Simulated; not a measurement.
## The valence band of TiTe2 as photoemission sees it

What would valence photoemission of TiTe2 look like, and what sets its shape?

From the literature, measured:
- Band energy, bonding Te 5pxy band along Gamma-A, energy below the Fermi level (non-dispersive, spin-orbit split peak): 1.7 eV (angle-resolved photoemission at normal emission, photon energies 11.5-33 eV; cleaved single crystal; weak peak, vanishing in the middle of the final-state energy range; spin-orbit split, but a single approximate energy is given for the pair). “Three-dimensional band structure of layered TiTe2: Photoemission final-state effects”, 2006, arxiv:cond-mat/0604285.

Main program and level: unnamed code; DFT, PBE, plane-wave PAW, default files, scalar-relativistic, in the first sound run; inputs show where later runs differ.

Most raw output is cut from this account.

## Step 1: The structure

The structure is trigonal, space group P-3m1 (No. 164). The conventional cell has a = 3.777 Å, b = 3.777 Å, c = 6.498 Å, α = 90.00°, β = 90.00°, γ = 120.00°. Te has 3 Ti at 2.77 Å nearest. Nearest to Ti lie 6 Te at 2.77 Å. Farther neighbours and most contacts between anions are not listed.

## Step 2: Self-consistent run, DOS and bands

The base run gives the projected DOS, from which the spectra are built. The DOS is taken on a denser mesh than the density.

input.yaml

```yaml
crystal:
  lattice:
    - [3.777, 0.0, 0.0]
    - [-1.8885, 3.2709779501, 0.0]
    - [0.0, 0.0, 6.498]
  atoms:
    - { symbol: Te, position: [0.3333333333, 0.6666666667, 0.7372] }
    - { symbol: Te, position: [0.6666666667, 0.3333333333, 0.2628] }
    - { symbol: Ti, position: [0.0, 0.0, 0.0] }
kpoints:
  mp_grid: { grid: [12, 12, 4] }
  band_path:
    path:
      - [[0.0, 0.0, 0.0], [0.5, 0.0, 0.0], [0.333333, 0.333333, 0.0], [0.0, 0.0, 0.0], [0.0, 0.0, 0.5], [0.5, 0.0, 0.5], [0.333333, 0.333333, 0.5], [0.0, 0.0, 0.5]]
      - [[0.5, 0.0, 0.5], [0.5, 0.0, 0.0]]
      - [[0.333333, 0.333333, 0.5], [0.333333, 0.333333, 0.0]]
    npoints: 10
scf:
  occupations: { method: fermi_dirac, width: 0.02 }
  n_extra_bands: 10
hamiltonian:
  xc: pbe
  pseudopotentials: { kind: paw }
output:
  forces: true
  stress: true
  dos:
    projected: true
    de: 0.05
    e_range: [-30, 12]
    nscf_kmesh: { grid: [18, 18, 8] }
  fatbands: true
  write_density: true
  write_potential: true
  elf: true
  volumetric_format: npy
```

Launch:

```sh
$ dft run input.yaml --threads 2 --pin off --max-ram 4096MiB --backend cpu --events-out ev --progress --plain --runs-dir out
```

The job ended after 20 s (2 threads of Intel Xeon Platinum 8259CL at 2.50GHz (Skylake/Cascade Lake), shared host; peak memory 0.69 GiB; 34 s of CPU time).

This step gave:

```
free energy                                    : -16461.6759 eV
energy at zero smearing                        : -16461.6748 eV
smearing term TS                               : 0.002164 eV
Fermi energy                                   : 10.33 eV
symmetry operations                            : 12
pressure                                       : 0.8827 GPa
zero of energy                                 : Fermi level
share of occupied states in no projected shell : 0.0117 of the occupied states in the window
DOS at the Fermi level                         : 1.435 states/eV/cell
```

The electronic bands at the labelled points (eV, zero at the Fermi level; # counts the bands kept):

| point | #5 | #6 | #7 | #8 | #9 | #10 | #11 | #12 |
| --- | --- | --- | --- | --- | --- | --- | --- | --- |
| Γ | -1.71 | 0.32 | 0.37 | 0.37 | 0.53 | 1.03 | 1.03 | 3.02 |
| halfway | -2.40 | -1.67 | -0.69 | -0.61 | 0.16 | 1.16 | 1.21 | 2.88 |
| M | -2.75 | -2.44 | -1.78 | -1.17 | -0.01 | 1.12 | 1.45 | 2.38 |
| halfway | -2.71 | -2.62 | -2.32 | -2.01 | 0.75 | 1.18 | 1.40 | 2.35 |
| K | -3.69 | -2.40 | -2.38 | -2.38 | 0.95 | 1.40 | 1.40 | 2.03 |
| halfway | -2.80 | -1.97 | -1.53 | -0.70 | 0.39 | 1.27 | 1.43 | 2.17 |
| Γ | -1.71 | 0.32 | 0.37 | 0.37 | 0.53 | 1.03 | 1.03 | 3.02 |
| halfway | -1.68 | -1.05 | 0.36 | 0.36 | 0.86 | 0.86 | 0.92 | 3.24 |
| A | -1.64 | -1.64 | 0.36 | 0.36 | 0.71 | 0.71 | 0.99 | 3.45 |
| halfway | -2.21 | -1.71 | -1.48 | -0.62 | 0.24 | 1.38 | 1.54 | 2.20 |
| L | -2.44 | -2.06 | -1.02 | -0.65 | -0.30 | 1.11 | 1.43 | 2.57 |
| halfway | -2.65 | -2.58 | -1.76 | -1.36 | 0.37 | 1.15 | 1.30 | 2.36 |
| H | -3.73 | -3.25 | -1.74 | -1.74 | 0.96 | 0.96 | 0.96 | 2.96 |
| halfway | -2.19 | -1.71 | -1.60 | -1.46 | 0.62 | 1.01 | 1.62 | 2.21 |
| A | -1.64 | -1.64 | 0.36 | 0.36 | 0.71 | 0.71 | 0.99 | 3.45 |
| jump to L | -2.44 | -2.06 | -1.02 | -0.65 | -0.30 | 1.11 | 1.43 | 2.57 |
| halfway | -2.62 | -1.95 | -1.71 | -0.89 | -0.08 | 1.12 | 1.44 | 2.77 |
| M | -2.75 | -2.44 | -1.78 | -1.17 | -0.01 | 1.12 | 1.45 | 2.38 |
| jump to H | -3.73 | -3.25 | -1.74 | -1.74 | 0.96 | 0.96 | 0.96 | 2.96 |
| halfway | -3.92 | -2.75 | -2.04 | -2.04 | 0.95 | 1.14 | 1.14 | 2.48 |
| K | -3.69 | -2.40 | -2.38 | -2.38 | 0.95 | 1.40 | 1.40 | 2.03 |

Of the projections kept (Te s, Te p, Ti s, Ti d, not projected), the largest for each band there; the rest of the weight can lie on other orbitals:

| point | #5 | #6 | #7 | #8 | #9 | #10 | #11 | #12 |
| --- | --- | --- | --- | --- | --- | --- | --- | --- |
| Γ | Ti d 0.58 | Ti d 0.88 | Ti d 0.98 | Ti d 0.98 | Te p 0.98 | Te p 0.98 | Te p 0.98 | Te p 0.58 |
| M | Te p 0.97 | Te p 0.54 | Ti d 0.52 | Te p 0.97 | Ti d 0.79 | Ti d 1.00 | Ti d 0.90 | Ti d 0.52 |
| K | Te p 0.77 | Te p 0.97 | Te p 0.76 | Te p 0.76 | Ti d 0.91 | Ti d 0.79 | Ti d 0.79 | Ti d 0.70 |
| Γ | Ti d 0.58 | Ti d 0.88 | Ti d 0.98 | Ti d 0.98 | Te p 0.98 | Te p 0.98 | Te p 0.98 | Te p 0.58 |
| A | Ti d 0.61 | Ti d 0.61 | Ti d 0.98 | Ti d 0.98 | Te p 0.99 | Te p 0.99 | Ti d 0.74 | Te p 0.61 |
| L | Te p 0.62 | Te p 0.56 | Te p 0.94 | Te p 0.96 | Ti d 0.88 | Ti d 1.00 | Ti d 0.91 | Ti d 0.54 |

The DOS has structure finer than the step of the table below, so its rows give means over 0.5 eV, whole bins alone (the curve runs from -13.9 to 7.28 eV). Peaks (eV: height): total -10.43: 6.74, -1.73: 5.34, 0.47: 3.61, 1.18: 9.54; Te 5p -4.12: 2.84, -2.52: 2.45, -1.82: 3.11, 1.18: 1.67; Ti 3d -1.73: 2.09, 0.47: 2.90, 1.18: 7.68, 2.27: 1.85; Te 5s -10.43: 6.14; Ti 4s -11.93: 0.201, -4.33: 0.262, 5.28: 0.320, 6.88: 0.277.

* holds the states left over by the projection beside any projected weight of its own. DOS against E, zero at the Fermi level; means over each step; values in states/eV/cell:

| E (eV) | total | Te 5p | Ti 3d | Te 5s | Ti 4s | Ti 4p* |
| --- | --- | --- | --- | --- | --- | --- |
| -13.0 | 0 | 0 | 0 | 0 | 0 | 0 |
| -12.5 | 0.0890 | 0.00103 | 5.6e-5 | 0.0569 | 0.0310 | 4.2e-5 |
| -12.0 | 0.602 | 0.0194 | 0.00147 | 0.406 | 0.173 | 0.00114 |
| -11.5 | 1.09 | 0.0535 | 0.0119 | 0.841 | 0.175 | 0.00439 |
| -11.0 | 2.38 | 0.0959 | 0.0758 | 2.05 | 0.144 | 0.0118 |
| -10.5 | 3.82 | 0.0739 | 0.215 | 3.45 | 0.0673 | 0.0173 |
| -10.0 | 0.0212 | 2.2e-4 | 0.00157 | 0.0193 | 5.6e-5 | 7.5e-5 |
| -9.5 | 0 | 0 | 0 | 0 | 0 | 0 |
| -9.0 | 0 | 0 | 0 | 0 | 0 | 0 |
| -8.5 | 0 | 0 | 0 | 0 | 0 | 0 |
| -8.0 | 0 | 0 | 0 | 0 | 0 | 0 |
| -7.5 | 0 | 0 | 0 | 0 | 0 | 0 |
| -7.0 | 0 | 0 | 0 | 0 | 0 | 0 |
| -6.5 | 0 | 0 | 0 | 0 | 0 | 0 |
| -6.0 | 0 | 0 | 0 | 0 | 0 | 0 |
| -5.5 | 0.00175 | 0.00137 | 1.5e-4 | 6.1e-5 | 1.6e-4 | 6.3e-6 |
| -5.0 | 0.669 | 0.495 | 0.0710 | 0.0139 | 0.0849 | 0.00384 |
| -4.5 | 2.09 | 1.63 | 0.201 | 0.0538 | 0.191 | 0.0200 |
| -4.0 | 2.87 | 2.31 | 0.316 | 0.0847 | 0.124 | 0.0355 |
| -3.5 | 1.51 | 1.14 | 0.198 | 0.0726 | 0.0806 | 0.0203 |
| -3.0 | 2.09 | 1.59 | 0.311 | 0.0681 | 0.0737 | 0.0430 |
| -2.5 | 3.14 | 2.26 | 0.724 | 0.0499 | 0.0411 | 0.0656 |
| -2.0 | 4.26 | 2.68 | 1.40 | 0.0718 | 0.0297 | 0.0701 |
| -1.5 | 3.64 | 2.37 | 1.10 | 0.0731 | 0.0243 | 0.0714 |
| -1.0 | 2.16 | 1.56 | 0.496 | 0.0378 | 0.0119 | 0.0551 |
| -0.5 | 1.04 | 0.640 | 0.362 | 0.0131 | 0.00318 | 0.0235 |
| 0.0 | 1.47 | 0.378 | 1.02 | 0.0171 | 0.00960 | 0.0433 |
| 0.5 | 2.64 | 0.415 | 2.12 | 0.0293 | 0.0213 | 0.0618 |
| 1.0 | 4.17 | 0.790 | 3.27 | 0.0237 | 0.0294 | 0.0518 |
| 1.5 | 4.22 | 0.836 | 3.26 | 0.0201 | 0.0665 | 0.0393 |
| 2.0 | 1.34 | 0.380 | 0.836 | 0.0421 | 0.0135 | 0.0685 |
| 2.5 | 3.23 | 1.17 | 1.74 | 0.0718 | 0.0571 | 0.195 |
| 3.0 | 3.06 | 1.29 | 1.51 | 0.0634 | 0.0375 | 0.157 |
| 3.5 | 0.401 | 0.167 | 0.200 | 0.0114 | 0.00422 | 0.0182 |
| 4.0 | 0.0874 | 0.00916 | 0.00332 | 0.00107 | 0.0235 | 0.0504 |
| 4.5 | 0.581 | 0.0628 | 0.0264 | 0.0114 | 0.135 | 0.346 |
| 5.0 | 1.35 | 0.150 | 0.0519 | 0.0271 | 0.294 | 0.825 |
| 5.5 | 1.74 | 0.153 | 0.0514 | 0.0318 | 0.297 | 1.20 |
| 6.0 | 2.10 | 0.139 | 0.0465 | 0.0302 | 0.252 | 1.63 |
| 6.5 | 2.46 | 0.138 | 0.0472 | 0.0442 | 0.235 | 2.00 |
| 7.0 | 2.33 | 0.121 | 0.0366 | 0.0457 | 0.210 | 1.92 |

This run's widths, added to any smearing of the DOS itself: Gaussian 0.3 eV, Lorentzian 0.2 eV plus 0.03 an eV of depth. Table of intensity by binding energy, zero at the Fermi level; values in % of the maximum within 13 eV:

| binding energy (eV) | 21.2 eV | 100 eV | 900 eV | 1486.7 eV | 5414.7 eV |
| --- | --- | --- | --- | --- | --- |
| -1.0 | 1.50 | 1.44 | 1.66 | 1.54 | 1.08 |
| -0.5 | 2.97 | 3.15 | 2.94 | 2.66 | 1.82 |
| 0.0 | 16.4 | 21.1 | 12.8 | 10.7 | 6.86 |
| 0.5 | 28.9 | 28.8 | 28.7 | 26.3 | 17.8 |
| 1.0 | 49.9 | 41.3 | 56.4 | 53.3 | 36.9 |
| 1.5 | 81.0 | 75.6 | 85.5 | 79.3 | 54.4 |
| 2.0 | 93.2 | 90.1 | 95.5 | 87.9 | 59.9 |
| 2.5 | 68.2 | 55.1 | 78.4 | 74.4 | 51.6 |
| 3.0 | 44.8 | 29.8 | 58.1 | 56.4 | 40.0 |
| 3.5 | 34.9 | 21.1 | 48.1 | 47.1 | 33.8 |
| 4.0 | 49.1 | 26.1 | 69.2 | 68.3 | 48.8 |
| 4.5 | 36.5 | 18.7 | 52.6 | 51.9 | 37.1 |
| 5.0 | 15.0 | 8.21 | 21.6 | 21.3 | 15.2 |
| 5.5 | 3.81 | 2.28 | 5.68 | 5.58 | 4.09 |
| 6.0 | 1.83 | 1.23 | 2.97 | 2.92 | 2.23 |
| 6.5 | 1.18 | 0.882 | 2.19 | 2.16 | 1.73 |
| 7.0 | 0.859 | 0.729 | 1.93 | 1.92 | 1.62 |
| 7.5 | 0.679 | 0.675 | 1.95 | 1.95 | 1.73 |
| 8.0 | 0.579 | 0.701 | 2.25 | 2.26 | 2.08 |
| 8.5 | 0.541 | 0.835 | 2.95 | 2.98 | 2.84 |
| 9.0 | 0.585 | 1.19 | 4.53 | 4.60 | 4.48 |
| 9.5 | 0.834 | 2.20 | 8.83 | 8.99 | 8.90 |
| 10.0 | 2.16 | 6.86 | 27.8 | 28.3 | 28.3 |
| 10.5 | 6.63 | 22.2 | 91.8 | 93.7 | 93.8 |
| 11.0 | 4.54 | 16.7 | 76.1 | 77.8 | 77.5 |
| 11.5 | - | 8.27 | 41.6 | 42.5 | 41.9 |
| 12.0 | - | 4.24 | 22.2 | 22.6 | 22.1 |
| 12.5 | - | 1.83 | 9.23 | 9.40 | 9.19 |
| 13.0 | - | 0.855 | 3.97 | 4.04 | 3.95 |
| 13.5 | - | 0.533 | 2.34 | 2.38 | 2.32 |

Maxima picked by a test of local sharpness, so broad peaks and shoulders can be missing; peaks within 0.45 eV of a curve's cut are left out. Valence peaks, by row:

| photon energy (eV) | binding energy (eV) | height (% of the maximum within 13 eV) | main shell | its share (%) |
| --- | --- | --- | --- | --- |
| 21.2 | 10.6 | 6.924 | Ti 3d | 65.38 |
| 21.2 | 4.1 | 50.34 | Te 5p | 79.2 |
| 21.2 | 1.8 | 100 | Te 5p | 50.61 |
| 100 | 10.6 | 23.32 | Te 5s | 61.42 |
| 100 | 4.05 | 26.29 | Ti 3d | 73.07 |
| 100 | 1.8 | 100 | Ti 3d | 91.5 |
| 900 | 10.65 | 97.97 | Te 5s | 95.01 |
| 900 | 4.1 | 71.37 | Te 5p | 88.02 |
| 900 | 1.8 | 100 | Te 5p | 79.72 |
| 1487 | 10.65 | 100 | Te 5s | 96.1 |
| 1487 | 4.1 | 70.43 | Te 5p | 90.99 |
| 1487 | 1.8 | 91.42 | Te 5p | 88.96 |
| 5415 | 10.65 | 100 | Te 5s | 97.68 |
| 5415 | 4.1 | 50.35 | Te 5p | 90.98 |
| 5415 | 1.8 | 62.05 | Te 5p | 93.7 |

Shapes are the site's partial DOS without matrix elements, which overweights lines from ligand s bands. Table of intensity, Ti L-alpha by emission energy less the core level's binding energy, zero at the Fermi level; read off at these points:

| emission energy less the core level's binding energy (eV) | intensity, Ti L-alpha (% of the unpolarised maximum) |
| --- | --- |
| -13.50 | 0.222 |
| -13.00 | 0.303 |
| -12.50 | 0.471 |
| -12.00 | 0.921 |
| -11.50 | 2.32 |
| -11.00 | 6.13 |
| -10.62 | 9.05 |
| -10.50 | 8.85 |
| -10.00 | 3.63 |
| -9.50 | 1.17 |
| -9.00 | 0.668 |
| -8.50 | 0.527 |
| -8.00 | 0.501 |
| -7.50 | 0.537 |
| -7.00 | 0.631 |
| -6.50 | 0.811 |
| -6.00 | 1.18 |
| -5.50 | 2.35 |
| -5.00 | 7.40 |
| -4.50 | 16.0 |
| -4.00 | 22.1 |
| -3.50 | 20.6 |
| -3.00 | 30.2 |
| -2.50 | 57.9 |
| -2.00 | 94.2 |
| -1.82 | 99.9 |
| -1.50 | 80.7 |
| -1.00 | 44.6 |
| -0.50 | 32.5 |
| 0.00 | 22.1 |
| 0.50 | 4.68 |
| 1.00 | 1.74 |

Shapes are the site's partial DOS without matrix elements, which overweights lines from ligand s bands. Emission peaks, by row:

| line | energy (eV) | height (%) |
| --- | --- | --- |
| Ti L-alpha | -10.6 | 9.099 |
| Ti L-alpha | -3.95 | 22.19 |
| Ti L-alpha | -1.8 | 100 |

ELF in the ac plane at fractional y = 0.000, with atoms of Ti within 0.2 Å of it. It is the smooth field of the valence electrons, not physical close to the nuclei.

Ten even steps from '0' (0.01) to '9' (0.65), each cell a mean:
```
37941245421696
89722577642489
54325899974235
11258999998411
11479998999631
12589988899742
12479988899642
12368999998531
01247999987310
00125678764200
00012344332000
00001112110000
00001233221000
00024577653100
00247899986310
11368999998521
12479988899642
22589988899742
12489988999731
01269999998421
33236999985223
88623678752378
48931355421597
05941234311683
```
Columns run along a (3.8 Å), rows up along c (6.5 Å). Atoms in or near the plane, at fractional coordinates: Ti at (0.00, 0.00).

Valence density in the ac plane at fractional y = 0.000, with atoms of Ti within 0.2 Å of it. It is the smooth field of the valence electrons, not physical close to the nuclei.

Ten steps, logarithmic in the rise over the least value, from '_' (0.02 × 1e0 e/Å³) to '@' (9.90 × 1e0 e/Å³), each cell a mean:
```
@@@@##==::..........::++%%@@
%%##**--::::::::::::::==**%%
++++--::::::::::::::::--==++
::::::::::::::::::::::::::::
....::::::--------::::::....
......::::----------::::....
......::::--------::::......
____....::::----::::::....__
______....::::::::::....____
________..............______
__________..........________
____________......__________
__________........__________
________..............______
______....::::::::....______
____....::::::::::::....____
__......::::------::::......
......::::----------::::....
......::::--------::::::....
::::::::::::----::::::::::::
====--::::::::::::::::::--==
####++--::::::::::::::--**##
@@@@##==::..........::++##@@
@@@@%%==::..........::++%%@@
```
Columns run along a (3.8 Å), rows up along c (6.5 Å). Atoms in or near the plane, at fractional coordinates: Ti at (0.00, 0.00).

Electrostatic potential energy in the ac plane at fractional y = 0.000, with atoms of Ti within 0.2 Å of it. With pseudopotentials it is smooth inside the atoms' cores, unlike the true potential.

Ten even steps from '_' (-28 eV) to '@' (15 eV), each cell a mean:
```
____..==##%%@@@@@@%%##--____
__..::**%%%%@@@@@@%%##++::__
----++##%%%%@@@@@@%%%%##++--
####%%%%%%%%%%%%%%%%%%%%####
%%%%%%@@%%%%######%%%%@@%%%%
@@@@@@@@%%####**##%%%%@@@@@@
@@@@@@@@%%%%##**##%%%%@@@@@@
@@@@@@@@@@%%######%%@@@@@@@@
@@@@@@@@@@%%%%%%%%@@@@@@@@@@
@@@@@@@@@@@@@@@@@@@@@@@@@@@@
@@@@@@@@@@@@@@@@@@@@@@@@@@@@
@@@@@@@@@@@@@@@@@@@@@@@@@@@@
@@@@@@@@@@@@@@@@@@@@@@@@@@@@
@@@@@@@@@@@@@@@@@@@@@@@@@@@@
@@@@@@@@@@@@%%%%%%@@@@@@@@@@
@@@@@@@@@@%%%%##%%%%@@@@@@@@
@@@@@@@@%%%%##**##%%%%@@@@@@
@@@@@@@@%%##****##%%%%@@@@@@
%%@@@@@@%%%%######%%%%@@@@@@
####%%%%%%%%%%%%%%%%%%%%%%##
==++**%%%%%%%%%%%%%%%%##**==
__..--**%%%%@@@@@@%%%%++--..
____..++##%%@@@@@@%%##--..__
______==##%%@@@@@@%%##--____
```
Columns run along a (3.8 Å; values clipped at the 3rd and 97th percentile), rows up along c (6.5 Å). Atoms in or near the plane, at fractional coordinates: Ti at (0.00, 0.00).

The spectra weight each projected shell by its atomic cross section (Dirac–Hartree–Slater) and angular factor, for linear light with the analyser at 54.7° from the polarisation. Broadening, on top of any smearing of the DOS itself: a Gaussian of 0.3 eV and a Lorentzian of 0.2 eV plus 0.03 times the binding energy (full widths), Fermi edge at 300 K. Curves are cut 10 eV under the photon energy, above any shell that the free atom's threshold puts out of reach, or at the lower edge of the window: 11.2 eV at 21.2 eV, 13.9 eV at 100 eV, 13.9 eV at 900 eV, 13.9 eV at 1486.7 eV and 13.9 eV at 5414.7 eV. A star in tables and legends marks shells that hold the states left over by the projection (1.2 % of the filled ones), a stand-in for orbitals that the files don't project on. Dipole terms alone, which is rough above 3 keV; no background, satellites or final-state effects.

How the area divides among the shells (%):

| shell | 21.2 eV | 100 eV | 900 eV | 1486.7 eV | 5414.7 eV |
| --- | --- | --- | --- | --- | --- |
| Te 5s | 0.5 | 9.5 | 32.9 | 34.9 | 44.5 |
| Te 5p | 61.1 | 10.5 | 57.5 | 60.3 | 54.0 |
| Ti 4s | 0.2 | 0.9 | 1.7 | 1.6 | 1.3 |
| Ti 3d | 38.1 | 79.0 | 7.6 | 3.0 | 0.2 |

At the Fermi level the DOS is 1.43 states/eV a cell, and on the broadened curves Ti 3d holds 69 % of the total there.

(Part 1 of 3 ends here.)

[Logs are printed without paths, hosts, clocks, repeated set-up lines and the standing remarks that a program may print on its own settings, such as how far it seeks lower states.]

[Hosts, paths, dates, database ids (printed as entryN), source tags and the programs' standing remarks are cut or masked in the printed files.]

[Maps of the electrostatic potential energy from the program leave out the sawtooth potential of an applied field or a dipole correction, so their vacuum need not be flat; work functions include it.]

[Peak lists hold at most the 14 tallest peaks of each spectrum; further lines can be left out.]
